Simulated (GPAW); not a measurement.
# Angle-resolved view of monolayer GaS, part 3 of 3

Aim: the bands that angle-resolved photoemission would see on monolayer GaS, and the vacuum level.

GPAW 26.7.0; DFT, PBEsol, PAW datasets of GPAW, plane waves, scalar-relativistic.

So far, gap on the k-mesh (eV): step 2 (relaxation) 2.48.

### Step 3. Layer-resolved bands, DOS and potential (continued)

Peaks of A(k,E) at the labelled points: for each region the eleven nearest the zero at most, each over 6 % of that point's highest, and the highest may be left out; weight and spread sum the levels within three half widths or 0.3 eV, so near peaks share levels. Peaks of the spectral function, the first 40 of 76 rows:

```
point  weight on  E (eV)  A (1/eV)  weight near the peak  rms spread of levels (eV)
    K      total   -6.52      3.24                     1                          0
    K      total   -5.66     3.253                     1                          0
    K      total   -4.14     3.428                     1                          0
    K      total   -3.78     3.419                     1                          0
    K      total   -2.18     3.328                     1                          0
    K      total   -1.52     3.942                     2                      0.099
    K      total   -1.34     3.913                     2                      0.099
    K      total    2.66     3.219                     1                          0
    K      total     3.9     3.245                     1                          0
    K      total    4.94     3.269                     1                          0
    K        top   -6.52      1.09                 0.335                          0
    K        top   -5.66     1.435                 0.443                          0
    K        top   -4.14     1.441                 0.418                          0
    K        top   -3.78     1.553                 0.458                          0
    K        top   -2.18     1.254                 0.377                          0
    K        top   -1.52     1.561                 0.645                      0.093
    K        top    2.66     0.674                 0.208                          0
    K        top     3.9     1.045                 0.324                          0
    K        top    4.94     0.678                 0.204                          0
    K     middle   -6.52      1.06                 0.331                          0
    K     middle   -5.66     0.384                 0.115                          0
    K     middle   -4.14     0.546                 0.163                          0
    K     middle   -3.78     0.312                 0.084                          0
    K     middle   -2.18      0.82                 0.245                          0
    K     middle   -1.34     1.953                  0.71                      0.075
    K     middle    2.66     1.871                 0.584                          0
    K     middle     3.9     1.155                 0.353                          0
    K     middle    4.94     1.914                 0.592                          0
    Γ      total   -6.02     3.185                     1                          0
    Γ      total   -3.32     3.205                     1                          0
    Γ      total   -0.72     10.54                     4                      0.047
    Γ      total    -0.1     3.508                     1                          0
    Γ      total    2.62     3.227                     1                          0
    Γ      total    3.66     3.232                     1                          0
    Γ      total    5.42     6.546                     2                          0
    Γ        top   -6.02     0.654                 0.205                          0
    Γ        top   -3.32     1.274                 0.397                          0
    Γ        top   -0.72     5.026                 1.912                      0.047
    Γ        top   -0.12     1.311                 0.362                          0
    Γ        top    2.62      1.36                 0.422                          0
```

The planar mean, electrostatic potential oscillates, so the rows of the table below give means over windows of 1 Å about each position, cut where the curve ends. Its maxima inside the range that stand out by 2 % of the span (Å: eV): 8.1: -7.55, 9.8: 2.95, 11.6: -7.55. Its minima: 7.6: -14.3, 8.6: -9.77, 11.1: -9.77, 12.1: -14.3.

From the valence-band maximum. The planar mean, electrostatic potential by z; means over each step:

| z (Å) | planar mean, electrostatic potential (eV) |
| --- | --- |
| 0 | 6.32 |
| 1 | 6.32 |
| 2 | 6.32 |
| 3 | 6.32 |
| 4 | 6.32 |
| 5 | 6.29 |
| 6 | 5.74 |
| 7 | -3.47 |
| 8 | -9.89 |
| 9 | -4.47 |
| 10 | 1.71 |
| 11 | -7.55 |
| 12 | -10.7 |
| 13 | 2.14 |
| 14 | 6.13 |
| 15 | 6.31 |
| 16 | 6.32 |
| 17 | 6.32 |
| 18 | 6.32 |
| 19 | 6.32 |

The DOS has structure finer than the step of the table below, so its rows give means over 1 eV, whole bins alone (the curve runs from -14.6 to 6.14 eV). Peaks (eV: height): -11.9: 4.71, -5.9: 4.20, -3.4: 4.72, -2.3: 5.62, -1.8: 4.94, 4.9: 4.42, 5.8: 5.66.

The DOS by E, zero at the valence-band maximum; means over each step:

E (eV), DOS (states/eV/cell) and a bar:
```
      -14       0.00 
      -13       1.19 #########
      -12       2.77 ####################
      -11       0.03 
      -10       0.00 
       -9       0.00 
       -8       0.00 
       -7       0.51 ####
       -6       2.22 ################
       -5       0.63 #####
       -4       0.83 ######
       -3       2.63 ###################
       -2       4.08 ##############################
       -1       2.14 ################
        0       0.97 #######
        1       0.00 
        2       0.07 
        3       2.16 ################
        4       1.78 #############
        5       2.70 ####################
```

Electrostatic potential energy averaged over the atom's compensation charge by atom:

```
atom  electrostatic potential energy averaged over the atom's compensation charge (eV)
  S1                                                                              -189
 Ga2                                                                               -73
 Ga3                                                                               -73
  S4                                                                              -189
```

States with weight above 0.08 nearest the zero at K of the zone, within the window kept, -6.8 to 5.6 eV (levels that the program groups as degenerate share a row):

```csv
E (eV),"weight, total","weight, top","weight, middle"
-6.52,1.00,0.34,0.33
-5.66,1.00,0.44,0.12
-4.15,1.00,0.42,0.16
-3.78,1.00,0.46,0.08
-2.18,1.00,0.38,0.24
-1.53,1.00,0.44,0.12
-1.34,1.00,0.21,0.59
2.66,1.00,0.21,0.58
3.90,1.00,0.32,0.35
4.94,1.00,0.20,0.59
```

States with weight above 0.08 nearest the zero at Γ of the zone, within the window kept, -6.8 to 5.6 eV (levels that the program groups as degenerate share a row):

```
E (eV)  weight, total  weight, top  weight, middle
 -6.02           1.00         0.20            0.59
 -3.33           1.00         0.40            0.20
 -0.77           2.00         0.95            0.11
 -0.68           2.00         0.96            0.07
 -0.11           1.00         0.36            0.28
  2.62           1.00         0.42            0.16
  3.65           1.00         0.45            0.11
  5.42           2.00         0.61            0.77
```

States with weight above 0.08 nearest the zero at M of the zone, within the window kept, -6.8 to 5.6 eV (levels that the program groups as degenerate share a row):

| E (eV) | weight, total | weight, top | weight, middle |
| --- | --- | --- | --- |
| -5.96 | 1.00 | 0.45 | 0.11 |
| -3.04 | 1.00 | 0.30 | 0.40 |
| -2.08 | 1.00 | 0.45 | 0.10 |
| -1.87 | 1.00 | 0.47 | 0.06 |
| -1.81 | 1.00 | 0.43 | 0.14 |
| -1.20 | 1.00 | 0.26 | 0.48 |
| 2.48 | 1.00 | 0.30 | 0.39 |
| 2.78 | 1.00 | 0.39 | 0.22 |
| 4.56 | 1.00 | 0.36 | 0.28 |
| 4.79 | 1.00 | 0.36 | 0.28 |

The largest force component on a free atom is 0.027 eV/Å, so the atoms are at rest for these settings too.

### Step 4. What came out

```json
{
 "ionisation potential": "6.32 eV",
 "electron affinity (Kohn–Sham)": "3.84 eV"
}
```

In words: The valence top of monolayer GaS lies 6.32 eV below the vacuum and the lowest empty level 3.84 eV. The gap on the path is indirect, from a point between K and Γ to M. The in-plane lattice is the parent's, not this functional's own, and band edges are sensitive to such strain. The affinity uses the Kohn–Sham gap, which is too small, so the true affinity is lower and the true ionisation potential usually higher.

What the underlying runs cost (GPAW, PBEsol, GaS, 4 atoms, cutoff 420 eV), all on 4 MPI ranks of Intel Xeon Platinum 8488C (Sapphire Rapids), shared host:

| run | k-mesh | wall time |
| --- | --- | --- |
| relaxation | 6×6×1 | 34 s |
| SCF and bands | 12×12×1 | 40 s |

[Logs are printed without paths, hosts, clocks, repeated set-up lines and the standing remarks that a program may print on its own settings, such as how far it seeks lower states.]

[Hosts, paths, dates, database ids (printed as entryN), source tags and the programs' standing remarks are cut or masked in the printed files.]

[Maps of the electrostatic potential energy from the unnamed code leave out the sawtooth potential of an applied field or a dipole correction, so their vacuum need not be flat; work functions include it.]
